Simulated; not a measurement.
# From HSE06 to G0W0: LaNbO4 (C2/c)

How far does one-shot GW move the HSE06 gap of LaNbO4 (C2/c)?

Program: an electronic-structure code. Level of theory: HSE06, then G0W0 on it, plane waves, PAW. Results are calculated unless marked as measured.

**The experiments to reproduce.**

- Gap 4.35 eV: direct gap, Elliott-Toyozawa fit including exciton; UV-vis diffuse reflectance; powder (solid-state reaction, ground powder) (“Accurate Determination of the Bandgap Energy of the Rare-Earth Niobate Series”, 2023, pmc:9940290).

Report form: the programs' logs are mostly left out.

In doubt: masses and optical values from hybrid runs of this build are listed as unsure (step 3), which bears on the screening that GW takes from such a start.

## 1. The starting structure

The structure is monoclinic, space group C2/c (No. 15). The conventional cell has a = 7.342 Å, b = 11.519 Å, c = 5.201 Å, α = 90.00°, β = 130.91°, γ = 90.00°. La has 8 O at 2.45 to 2.55 Å nearest. Nearest to Nb lie 4 O at 1.85 to 1.91 Å. Nearest to O lie 1 Nb at 1.85 Å and 2 La at 2.45 to 2.52 Å. Nearest to O lie 2 Nb at 1.91 to 2.50 Å and 2 La at 2.49 to 2.55 Å. Farther neighbours and most contacts between anions are not listed.

Geometry: measured cell, ions relaxed with LDA. The runs that relaxed it are not among those shown. Spin-orbit coupling is left out unless a step names it. The default PAW set here is soft_2. Its files were made with PBE.

## 2. The starting point: HSE06

HSE06 mixes in a quarter of exact exchange at short range.

This step: DFT, HSE06, plane waves, PAW.

Contents of input.yaml:

```yaml
crystal:
  lattice:
    - [3.6708003299, -5.7595, 0.0]
    - [3.6708003299, 5.7595, 0.0]
    - [-3.4059400324, 0.0, 3.931042379]
  atoms:
    - { symbol: La, position: [0.6299844719, 0.3700155281, 0.25] }
    - { symbol: La, position: [0.3700155281, 0.6299844719, 0.75] }
    - { symbol: Nb, position: [0.1021045416, 0.8978954584, 0.25] }
    - { symbol: Nb, position: [0.8978954584, 0.1021045416, 0.75] }
    - { symbol: O, position: [0.0552478889, 0.6492337013, 0.3415243402] }
    - { symbol: O, position: [0.3507662987, 0.9447521111, 0.1584756598] }
    - { symbol: O, position: [0.9447521111, 0.3507662987, 0.6584756598] }
    - { symbol: O, position: [0.6492337013, 0.0552478889, 0.8415243402] }
    - { symbol: O, position: [0.7953590848, 0.7316029856, 0.8130016407] }
    - { symbol: O, position: [0.2683970144, 0.2046409152, 0.6869983593] }
    - { symbol: O, position: [0.2046409152, 0.2683970144, 0.1869983593] }
    - { symbol: O, position: [0.7316029856, 0.7953590848, 0.3130016407] }
kpoints:
  mp_grid: { grid: [4, 4, 4] }
  band_path:
    path:
      - [0.0, 0.0, 0.0]
      - [0.0, 0.0, 0.5]
      - [-0.33158348, 0.33158348, 0.5]
      - [-0.66841652, -0.33158348, 0.5]
      - [-0.5, -0.5, 0.5]
      - [-0.5, 0.5, 0.0]
      - [-0.5, 0.0, 0.5]
      - [-0.5, 0.0, 0.0]
    npoints: 1
hamiltonian:
  xc: hse06
scf:
  occupations: { method: fixed }
  n_extra_bands: 8
output:
  eigenvalues: true
```

Run with:

```sh
$ dft run input.yaml --threads 24 --pin off --max-ram 82944MiB --backend cuda --events-out ev --progress --plain --runs-dir out --devices 1 --max-vram 78GiB
```

Wall time 15 s (1 × NVIDIA GB200 (shared by 2 runs) with 24 threads of Arm Neoverse V2, shared host); peak memory 1.9 GiB.

Numbers from this step:

- gap: 5.235 eV
- valence top at: Γ
- conduction bottom at: Y
- least direct gap: 5.394 eV
- exact-exchange fraction: 0.25

Over mesh and listed points the gap is 5.235 eV, from k = Γ to k = (-0.500, 0.500, 0.000). The least direct gap found is 5.394 eV, at k = (-0.500, 0.500, 0.000).

## 3. G0W0 on the 4×4×4 mesh

G0W0 replaces the xc potential by a self-energy built once from the orbitals of the start. Levels are corrected in the window of bands that the input names, at points of the mesh.

This step: G0W0 on HSE06, plane waves, PAW.

input.yaml, as its differences from that of step 2:

```diff
@@ -20,13 +20,2 @@
   mp_grid: { grid: [4, 4, 4] }
-  band_path:
-    path:
-      - [0.0, 0.0, 0.0]
-      - [0.0, 0.0, 0.5]
-      - [-0.33158348, 0.33158348, 0.5]
-      - [-0.66841652, -0.33158348, 0.5]
-      - [-0.5, -0.5, 0.5]
-      - [-0.5, 0.5, 0.0]
-      - [-0.5, 0.0, 0.5]
-      - [-0.5, 0.0, 0.0]
-    npoints: 1
 hamiltonian:
@@ -35,4 +24,7 @@
   occupations: { method: fixed }
-  n_extra_bands: 8
-output:
-  eigenvalues: true
+gw:
+  n_empty_bands: 355
+  ecut_chi: 96
+  qp_bands: [v4, c4]
+  qp_kpoints: band_edges
+  screening: { model: contour_deformation }
```

Run time: 68 s. Hardware: 1 × NVIDIA GB200 (shared by 2 runs) with 24 threads; peak memory 3.1 GiB; 3.9 min of CPU time.

Numbers from this step:

```
bands summed                                    : 403
RPA ε∞ on this mesh (eigenvalues)               : 3.576, 3.649, 3.919
plane waves in the screening matrix             : 357
q-points in the mesh                            : 64
G0W0 gap over the corrected points              : 5.745 eV
k of the valence top                            : 0, 0, 0
k of the conduction bottom                      : -0.5, -0.5, 0
starting gap on the mesh                        : 5.235 eV
Z at the valence top                            : 0.7853
Z at the conduction bottom                      : 0.8283
least direct G0W0 gap over the corrected points : 5.905 eV
```

Over all 24 irreducible mesh points the G0W0 gap is 5.745 eV, from k = Γ to k = (-0.500, -0.500, 0.000). The HSE06 gap of this run on the mesh is 5.235 eV. The two states that bound the G0W0 gap lie that far apart at the start, so the correction of the gap is 5.745 − 5.235 = +0.510 eV.

Labels follow the order of the start: v1 is the top filled band, c1 the lowest empty one; levels that stay degenerate share a row, the window can cut a multiplet, doubted levels are not marked in this list, bands outside the window were not corrected, and the list may be a part of the corrected levels. Levels before and after the correction, in eV, zero at the valence-band top of each column:

|  | conduction bottom | valence top |
| --- | --- | --- |
| HSE06 | 5.23 | 0.00 |
| G0W0 | 5.74 | 0.00 |

|  | level | occupation | energy (eV) |
| --- | --- | --- | --- |
| HSE06 | Γ v3 | 2 | -0.553 |
| HSE06 | Γ v2 | 2 | -0.315 |
| HSE06 | Γ v1 | 2 | 0.000 |
| HSE06 | Γ c1 | 0 | 5.672 |
| HSE06 | Γ c2 | 0 | 5.705 |
| HSE06 | Γ c3 | 0 | 5.950 |
| HSE06 | (-0.5 -0.5 0) v3 | 2 | -0.388 |
| HSE06 | (-0.5 -0.5 0) v2 | 2 | -0.280 |
| HSE06 | (-0.5 -0.5 0) v1 | 2 | -0.159 |
| HSE06 | (-0.5 -0.5 0) c1 | 0 | 5.235 |
| HSE06 | (-0.5 -0.5 0) c2 | 0 | 5.778 |
| HSE06 | (-0.5 -0.5 0) c3 | 0 | 5.911 |
| G0W0 | Γ v3 | 2 | -0.575 |
| G0W0 | Γ v2 | 2 | -0.349 |
| G0W0 | Γ v1 | 2 | 0.000 |
| G0W0 | Γ c1 | 0 | 6.388 |
| G0W0 | Γ c2 | 0 | 6.351 |
| G0W0 | Γ c3 | 0 | 6.635 |
| G0W0 | (-0.5 -0.5 0) v3 | 2 | -0.424 |
| G0W0 | (-0.5 -0.5 0) v2 | 2 | -0.324 |
| G0W0 | (-0.5 -0.5 0) v1 | 2 | -0.161 |
| G0W0 | (-0.5 -0.5 0) c1 | 0 | 5.745 |
| G0W0 | (-0.5 -0.5 0) c2 | 0 | 6.469 |
| G0W0 | (-0.5 -0.5 0) c3 | 0 | 6.646 |

The parts of the quasiparticle energy for the two states that bound the G0W0 gap, in eV on the run's own scale (QP = start + Σx + Σc − Vxc, with Σc at the quasiparticle energy):

| edge | k | band | start | Σx | Σc | Vxc | Z | QP |
| --- | --- | --- | --- | --- | --- | --- | --- | --- |
| valence top | Γ | 48 | 7.976 | −25.979 | 4.232 | −22.035 | 0.785 | 8.265 |
| conduction bottom | (-0.500, -0.500, 0.000) | 49 | 13.211 | −11.396 | −4.539 | −16.733 | 0.828 | 14.009 |

For a hybrid start, Vxc holds its share of exact exchange.

## 4. The runs together

Each gap is the least one over the points named; times are wall times on shared hosts, not benchmarks. A G0W0 time includes the run's own self-consistent start. Runs with listed points see these and the mesh alone, so an edge that moves elsewhere is missed. Symmetry makes (-0.500, 0.500, 0.000) and (-0.500, -0.500, 0.000) one point.

| level | mesh | files, cutoff | bands summed, screening | points | gap (eV) | valence top | conduction bottom | least direct gap (eV) | time |
| --- | --- | --- | --- | --- | --- | --- | --- | --- | --- |
| HSE06 | 4×4×4 | soft_2 PAW, 420 eV | - | mesh and listed points | 5.235 | Γ | (-0.500, 0.500, 0.000) | 5.394 | 15 s |
| G0W0@HSE06 | 4×4×4 | soft_2 PAW, 420 eV | 403, 96 eV | all 24 irreducible mesh points | 5.745 | Γ | (-0.500, -0.500, 0.000) | 5.905 | 68 s |

Computed less measured, in eV, for the reports listed at the start; nothing is added to the computed values:

| row | computed (eV) | 4.35 eV (2023) |
| --- | --- | --- |
| HSE06, gap | 5.235 | +0.885 |
| G0W0@HSE06, gap | 5.745 | +1.395 |
| G0W0@HSE06, least direct gap | 5.905 | +1.555 |

## 5. What came out

```json
{"HSE06 gap over mesh and listed points": "5.235 eV, from k = Γ to k = (-0.500, 0.500, 0.000)", "G0W0@HSE06 gap over all 24 irreducible mesh points": "5.745 eV, from k = Γ to k = (-0.500, -0.500, 0.000)", "GW settings": "4×4×4 mesh, 355 empty bands, screening to 96 eV", "known limits": "finite bands, screening cutoff and k mesh; no spin-orbit coupling in G0W0"}
```

What this shows: Over all 24 irreducible mesh points the G0W0 gap is 5.745 eV, from k = Γ to k = (-0.500, -0.500, 0.000). The HSE06 gap of this run on the mesh is 5.235 eV. The two states that bound the G0W0 gap lie that far apart at the start, so the correction of the gap is 5.745 − 5.235 = +0.510 eV. The valence state moves by 8.265 − 7.976 = +0.289 eV and the conduction state by 14.009 − 13.211 = +0.798 eV, on the run's own scale; how far single levels stand from their limit in bands is not shown. Both edges that HSE06 shows over mesh and listed points lie at k points where levels were corrected. Levels at other points were not corrected, so a lower G0W0 gap elsewhere in the zone is not ruled out. No second run with other bands and screening cutoff is shown, so the distance to the basis limit is not known. On another start, G0W0@LDA runs of this series (4×4×4 mesh, soft_2 PAW; not shown as steps) give 5.530 eV with 173 bands and 48 eV, 5.310 eV with 403 bands and 96 eV and 5.364 eV with 811 bands and 160 eV. G0W0 on other starts in this series, not shown as steps and not all at these settings: 5.310 eV on LDA (4×4×4, soft_2 PAW, 403 bands, 96 eV) and 5.968 eV on PBE0 (4×4×4, soft_2 PAW, 403 bands, 96 eV). Two runs of this series at another level, not shown as steps, test spin-orbit coupling. LDA+SOC against LDA: 3.660 − 3.660 = +0.000 eV, with the same mesh, set of files (read in its fully relativistic form for the spin-orbit run) and cutoff, and both edges at the same k points. The spin-orbit run sees mesh and listed points alone, so its gap is an upper bound: the coupling can move an edge off these points, and the change over the zone, its sign included where it is small, is not known. What spin-orbit coupling does to the G0W0 levels was not computed, so no sum with the G0W0 gap is formed. Against experiment, G0W0@HSE06 at 5.745 eV lies +1.395 eV from 4.35 eV (2023). The differences hold parts that these runs do not separate: finite bands, cutoffs and mesh, points of the zone that were not corrected, the start of G0W0, spin-orbit coupling missing from it, static nuclei, no electron-hole attraction, and what each experiment reads as the gap. How much each gives is not known from the steps shown. The G0W0 runs are scalar-relativistic. The cell holds La; where the f levels lie against the gap was not analysed here. No pair of G0W0 runs that differ in the mesh alone is shown (4×4×4 is a supercell whose nearest images lie 21 Å apart), so the error from the mesh is not known here. G0W0 is shown with one set of atomic data (soft_2 PAW), so the error from the files is not known here.

[Paths, hosts, dates, memory and timing lines, banners, echoed tables and standing remarks are left out of the program output.]

[Logs are printed without paths, hosts, clocks, repeated set-up lines and the standing remarks that a program may print on its own settings, such as how far it seeks lower states.]

[Runs of the session that timed out or met a known fault of the program may be left out.]

[Cells called generated may have been cut or substituted from an entry of the Crystallography Open Database or the Materials Project.]

[Hosts, paths, dates, database ids (printed as entryN), source tags and the programs' standing remarks are cut or masked in the printed files.]

[Where an RPA ε∞ is given, it is that of the G0W0 mesh and is not shown converged in it. Names of k-points follow the symmetry that the program found, which can be lower than the space group named. Band edges on a path are those of the sampled points; other points can move an edge, and change direct to indirect where valleys lie close.]

[Hybrid gaps are those of their k-mesh and are not shown converged in it.]
